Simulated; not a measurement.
# V_F (+1) in a 72-atom cell of Rb2SiF6 (Fm-3m), part 2 of 2

How does the lattice of Rb2SiF6 (Fm-3m) respond to V_F at charge +1, and which states lie at the filling edge? The model is a cell of 72 host atoms with 1 F taken out.

Plane-wave PAW DFT, PBEsol; relaxation and single points of a defect supercell at fixed charge in a uniform background.

So far: The structure; Geometry, PBEsol.

## Step 3: Levels and charges at this geometry

Level of this step: plane-wave PAW DFT, PBEsol; single point of a charged defect supercell on the structure relaxed with PBEsol.

This run also reports how far each state near the gap is spread.

File qp1.point/input.yaml:

```yaml
crystal:
  checkpoint: "../qp1.relax.run"
  host: checkpoint
total_charge: 1
basis:
  ecutwfc: 420
  xc_grid: 2
hamiltonian:
  xc: pbesol
kpoints:
  mp_grid: { grid: [1, 1, 1], shift: [0.25, 0.25, 0.25] }
scf:
  occupations: { method: fixed }
  max_iter: 60
output:
  forces: true
  eigenvalues: true
  charged_corrections:
    epsilon: 1.95
    static_epsilon: 5.53
    defect_position: [0.398113, 0.398113, 0.601887]
  eigenstates: { localisation: true }
  populations: true
  band_densities: [{ bands: [v1, v1] }, { bands: [c1, c1] }]
  write_density: true
  write_potential: true
  volumetric_format: npy
checkpoint:
  read: "../qp1.relax.run"
  write: "../qp1.point.run"
  compress: false
  write_wavefunctions: false
  write_every: 100000
```

Launch:

```bash
$ dft run input.yaml --threads 4 --pin off --max-ram 6594MiB --backend cpu --events-out ev --progress --plain --runs-dir out
```

Numbers of over 12 decimals in the logs are rounded to 6 here.

Log:

```text
[...]
crystal.checkpoint: the structure is that of <dir>, a `relax` run, at its step 9: its result, under pbesol at a charge of 1 e; 71 atoms read, 0 with a starting moment; crystal.structure_sha256 for this input is
[...]
Crystal: 71 atoms, lattice volume = 1191.930 Å³
Basis set: ecut = 420 eV, 23289 PW (Γ), exchange–correlation on 160×160×160 points (8 copies of the dense FFT grid, shifted against one another)
Bands: 323, of which v1, the nominal top of the filled ones, is band 252 counted from 1 (251 counted from 0)
Symmetry: 1 space group operations
[...]
k-points: 1
[...]
Stability of the state it starts from, as read at its close in the unpolarized treatment: not read negative (Ritz values of 1 − χ₀K, real part plus size of imaginary part, from 1.0 to 1.5, by its mixing steps under no symmetry)
[...]
SCF iter   1: F=—  HF=-94163.401510 eV  |F-HF|=—  |Δ(HF+E_count)|=         —  Δρ=2.95e-6  dr2=7.30e-8  ethr=4.58e-11  ⟨swp⟩=3.0  Hψ=783  notcnv=0
[...]
SCF iter   2: F=-94163.401510 eV  HF=-94163.401510 eV  |F-HF|=1.21e-8  |Δ(HF+E_count)|=   4.60e-9  Δρ=9.63e-7  dr2=1.48e-8  ethr=1.45e-11  ⟨swp⟩=8.0  Hψ=1896  notcnv=0
SCF 1 converged in 2 iterations: F = -94163.401510 eV  dr2 = 1.48e-8
[...]
WARN: The input density's exchange-correlation potential varies sharply where the density is thin. Do not read a vacuum level from v_tot or v_xc, or from such a field of the output density. [...]
SCF converged after 2 iterations
Free energy (F): -94163.401510 eV
[...]
Internal energy: -94163.401510 eV  (E = F + TS)
E sigma→0 (E₀):  -94163.401510 eV
Fermi energy:    0.797269 eV
[...]
--- Forces (eV/Å), atoms counted from 1 ---
  atom   1  Rb     0.00039768     0.00064012    -0.00085346
  atom   2  Rb    -0.00004058    -0.00023906     0.00076173
  [... 7 atoms left out ...]
  atom  10  Rb     0.00017557    -0.00080480    -0.00018734
  [... 10 atoms left out ...]
  atom  21  F      0.00015614     0.00045711     0.00242661
  [... 6 atoms left out ...]
  atom  28  Rb    -0.00072751    -0.00059043    -0.00082936
  [... 6 atoms left out ...]
  atom  35  F     -0.00334807     0.00071656     0.00094193
  [... 7 atoms left out ...]
  atom  43  F      0.00338645    -0.00041736     0.00111633
  [... 2 atoms left out ...]
  atom  46  Rb     0.00025515     0.00050858    -0.00106995
  [... 4 atoms left out ...]
  atom  51  F     -0.00023552     0.00028532     0.00217154
  [... 6 atoms left out ...]
  atom  58  F      0.00015099     0.00061377    -0.00375098
  [... 6 atoms left out ...]
  atom  65  Si     0.00064756    -0.00221195     0.00146922
  [... 6 atoms left out ...]
  max |Σ_I F_I| component: 1.43e-5 eV/Å
--- Charged-cell corrections in eV (Makov–Payne, q = +1.000 e, ε = 1.950 of the electrons, 5.530 with the ions) ---
[...]
E_corr1          = +1.005796  (monopole, q²α_M/2εL)
  F Makov-Payne    = n/a  (the rows are of the electrons' constant alone; dft place-levels tells what screens the charge)
[...]
--- Band table (eV) ---
[...]
--- Löwdin populations: 71 sites ---
  site symbol       q [e]
     0     Rb      8.1184
     1     Rb      8.1206
  [... 7 atoms left out ...]
     9     Rb      8.1182
  [... 10 atoms left out ...]
    20      F      7.4719
  [... 6 atoms left out ...]
    27     Rb      8.1182
  [... 6 atoms left out ...]
    34      F      7.4983
  [... 7 atoms left out ...]
    42      F      7.4983
  [... 2 atoms left out ...]
    45     Rb      8.1182
  [... 4 atoms left out ...]
    50      F      7.4719
  [... 6 atoms left out ...]
    57      F      7.4664
  [... 6 atoms left out ...]
    64     Si      2.1092
  [... 6 atoms left out ...]
  spilling = 0.006102 (of n_electrons = 504.000000)
--- Band densities, each state counted as filled ---
  window                                       electrons  max residual (eV)  cut levels
  bands: [v1, v1]                               2.000000             2.2e-9           0
  bands: [c1, c1]                               2.000000             1.3e-4           0
```

The job ended after 22 s (4 threads of Intel Xeon Platinum 8488C (Sapphire Rapids), shared host; peak memory 2.2 GiB).

From eigenstates.tsv, first k-point; energies on the run's zero. The participation number counts the atoms that a state is spread over, of 71; bands count from 0.

| spin | band | energy (eV) | occupation | participation | largest share on | share |
| --- | --- | --- | --- | --- | --- | --- |
| both | 246 | 0.748 | 2.00 | 16.4 | F9 | 0.10 |
| both | 247 | 0.751 | 2.00 | 16.8 | F71 | 0.09 |
| both | 248 | 0.764 | 2.00 | 8.9 | F60 | 0.16 |
| both | 249 | 0.787 | 2.00 | 8.0 | F34 | 0.17 |
| both | 250 | 0.789 | 2.00 | 8.6 | F34 | 0.16 |
| both | 251 | 0.797 | 2.00 | 11.5 | F24 | 0.10 |
| both | 252 | 7.790 | 0.00 | 28.9 | F51 | 0.09 |
| both | 253 | 8.895 | 0.00 | 38.8 | F51 | 0.07 |
| both | 254 | 9.413 | 0.00 | 26.0 | F21 | 0.10 |
| both | 255 | 9.524 | 0.00 | 33.2 | F21 | 0.08 |
| both | 256 | 9.721 | 0.00 | 47.1 | F51 | 0.05 |

Under PBEsol at one point at (¼, ¼, ¼), the highest filled state is spread over 12 of 71 atoms, and the lowest empty one, 6.99 eV above it, is spread over 29 of 71 atoms.

Löwdin populations of the atoms near the centre, and their excess over far atoms of the same element, which can also hold differences between inequivalent host sites (the log counts sites from 0):

| atom | distance from the centre (Å) | electrons | excess |
| --- | --- | --- | --- |
| F51 | 1.76 | 7.472 | -0.055 |
| F21 | 1.78 | 7.472 | -0.055 |
| Si65 | 1.81 | 2.109 | -0.086 |
| F35 | 2.44 | 7.498 | -0.029 |
| F43 | 2.45 | 7.498 | -0.029 |
| Rb10 | 3.22 | 8.118 | -0.002 |
| Rb46 | 3.22 | 8.118 | -0.002 |
| Rb28 | 3.22 | 8.118 | -0.002 |

Smooth density of the highest filled band in the ac plane at fractional y = 0.399, through the centre, with atoms of Rb and F within 0.45 Å of it.

Values in Å⁻³, 13 rows by 16 columns, each cell a mean:
```
0.00 0.00 0.00 0.00 0.00 0.00 0.00 0.00 0.00 0.00 0.00 0.00 0.00 0.00 0.00 0.00
0.00 0.00 0.00 0.00 0.00 0.00 0.00 0.00 0.00 0.00 0.00 0.00 0.00 0.00 0.00 0.00
0.00 0.00 0.00 0.00 0.00 0.00 0.00 0.00 0.00 0.00 0.00 0.00 0.00 0.00 0.00 0.00
0.00 0.00 0.00 0.00 0.00 0.00 0.00 0.00 0.00 0.00 0.00 0.00 0.00 0.00 0.00 0.00
0.03 0.10 0.01 0.00 0.00 0.00 0.00 0.00 0.00 0.00 0.00 0.00 0.00 0.01 0.11 0.01
0.01 0.10 0.11 0.01 0.00 0.00 0.00 0.00 0.00 0.00 0.00 0.00 0.00 0.03 0.16 0.03
0.00 0.00 0.00 0.00 0.00 0.00 0.00 0.00 0.00 0.00 0.00 0.00 0.00 0.00 0.00 0.00
0.00 0.00 0.00 0.00 0.00 0.00 0.00 0.00 0.00 0.00 0.00 0.00 0.00 0.00 0.00 0.00
0.00 0.00 0.00 0.00 0.00 0.00 0.00 0.00 0.00 0.00 0.00 0.00 0.00 0.00 0.00 0.00
0.00 0.00 0.00 0.00 0.00 0.00 0.00 0.00 0.00 0.00 0.00 0.00 0.00 0.00 0.00 0.00
0.00 0.00 0.00 0.00 0.00 0.00 0.00 0.00 0.00 0.00 0.00 0.00 0.00 0.00 0.00 0.00
0.00 0.00 0.00 0.00 0.00 0.00 0.00 0.00 0.00 0.00 0.00 0.00 0.00 0.00 0.00 0.00
0.00 0.00 0.00 0.00 0.00 0.00 0.00 0.00 0.00 0.00 0.00 0.00 0.00 0.00 0.00 0.00
```
Columns run along a (11.9 Å), rows up along c (11.9 Å). Atoms in or near the plane, at fractional coordinates: Rb at (0.37, 0.36), F at (0.40, 0.10), F at (0.10, 0.10), F at (0.10, 0.40), Rb at (0.37, 0.90), F at (0.10, 0.60), F at (0.11, 0.89), Rb at (0.89, 0.36), F at (0.90, 0.10), F at (0.60, 0.10), F at (0.60, 0.40), Rb at (0.88, 0.87), F at (0.90, 0.60), F at (0.55, 0.62) and more.

Smooth density of the lowest empty band in the ac plane at fractional y = 0.399, through the centre, with atoms of Rb and F within 0.45 Å of it.

Ten steps, logarithmic in the rise over the least value, from '0' (0.00 Å⁻³) to '9' (0.15 Å⁻³), each cell a mean:
```
0000000000000000000000000000000000
0002200000010000000221000000000000
0003420000133310000242000000111000
0000210111023320011011000000011100
0110001223221000122110000000000000
0111112233333322222222111110000000
0001122334444432222333222110000000
0000112334445542011233332210000000
0012101234455554288423433221012100
1024410233445666479823444321024310
1101210123344566653413444432101200
1110000012334455654334444433210000
0000000000123344432222444432100000
0023100000111123322786133321010000
0023200000133211221365112310243100
1000000000013320122111112220243100
1110000011100110012222222221012001
1111100111111000011222222221100001
1111111111110000001111122211100001
0000011110000000000000111111000000
0022000111000210000121001110002100
0024200111001341000243000110003410
1101100011110121001011000010000210
1110000011111000001100000000000000
```
Columns run along a (11.9 Å), rows up along c (11.9 Å). Atoms in or near the plane, at fractional coordinates: Rb at (0.37, 0.36), F at (0.40, 0.10), F at (0.10, 0.10), F at (0.10, 0.40), Rb at (0.37, 0.90), F at (0.10, 0.60), F at (0.11, 0.89), Rb at (0.89, 0.36), F at (0.90, 0.10), F at (0.60, 0.10), F at (0.60, 0.40), Rb at (0.88, 0.87), F at (0.90, 0.60), F at (0.55, 0.62) and more.

Valence density in the ac plane at fractional y = 0.399, through the centre, with atoms of Rb and F within 0.45 Å of it. It is the smooth field of the valence electrons, not physical close to the nuclei.

Ten steps, logarithmic in the rise over the least value, from '0' (0 e/Å³) to '9' (11 e/Å³), each cell a mean:
```
2454311123444211124543111123321111
2578741124566531125887410135554211
1379973113566653114799731135666531
1136764101356654201367631024566642
1001222100123443200012221001355542
1000000000001121100000000000123332
1110000000000001211000000000111111
2343100000000012454210000001343211
2588631000000002589741000002578742
2589963000000001378862000001479973
2347763100000000135542100000136764
2223332100000000122322100000012333
2454311112221000124553100012221111
2588731123454310025897410124554211
1479963124566542013799741124666531
1146763113566653101357641013566653
1001222101345654200012221001356654
1000000000023443100000000000123443
1110000000011111111100000000111111
2343200000134321123331000001333211
2588631000247874225786310002478742
2489963100137997424799631001379974
3246764100013677422478641000136874
2223332111111233322233321000012333
```
Columns run along a (11.9 Å), rows up along c (11.9 Å). Atoms in or near the plane, at fractional coordinates: Rb at (0.37, 0.36), F at (0.40, 0.10), F at (0.10, 0.10), F at (0.10, 0.40), Rb at (0.37, 0.90), F at (0.10, 0.60), F at (0.11, 0.89), Rb at (0.89, 0.36), F at (0.90, 0.10), F at (0.60, 0.10), F at (0.60, 0.40), Rb at (0.88, 0.87), F at (0.90, 0.60), F at (0.55, 0.62) and more.

From the caveats of place-levels on the PBEsol run of this state at one point at (¼, ¼, ¼), each cut to its opening words:

- charge +1: how wide its charge is, is not read beside other atoms or cores, and a band state would take no correction

## Step 4: Outcome

- charge: +1
- total moment: none, the run has no spin polarisation
- energy gained in the first finished relaxation of this state as set up: 3.26 eV, from the randomly displaced start
- largest displacement from the ideal sites: 0.73 Å
- atoms nearest to the centre: F 1.76, F 1.78, Si 1.81, F 2.44, F 2.45, Rb 3.22, Rb 3.22, Rb 3.22, Rb 3.22 Å
- correction by place-levels, image charge and alignment (PBEsol): 0.28 eV
- highest filled state at the first k-point: spread over 12 of 71 atoms
- lowest empty state at the first k-point: 6.99 eV above it, spread over 29 of 71 atoms

What this shows: At charge +1 the cell relaxes by 3.26 eV from its start (a figure that depends in part on that start) in its first finished relaxation; after the last one (PBEsol) atoms stand up to 0.73 Å from the ideal sites; at the first k-point the highest filled state is spread over 12 of 71 atoms and the lowest empty one lies 6.99 eV above it. place-levels (PBEsol) holds charge +1 at 0 μB, and puts (+1/0) at 5.46 eV above the valence top, with a gap of 7.26 eV. The energy fell by 3.263 eV from the randomly displaced start; against the sites as typed, F51 ends farthest off, by 0.73 Å, once the mean shift is taken out. What this leaves open: one k-point off the zone centre stands for the whole zone; PBEsol makes the gap too small and tends to spread out bound carriers.

[Logs are printed without paths, hosts, clocks, repeated set-up lines and the standing remarks that a program may print on its own settings, such as how far it seeks lower states.]

[Hosts, paths, dates, database ids (printed as entryN), source tags and the programs' standing remarks are cut or masked in the printed files.]

[A defect's name tells the site on which it was built; relaxed atoms can leave that site.]

[For some hosts the program warned that the k-mesh of the response run may be too coarse for force constants and the static dielectric constant; such warnings are not shown here.]
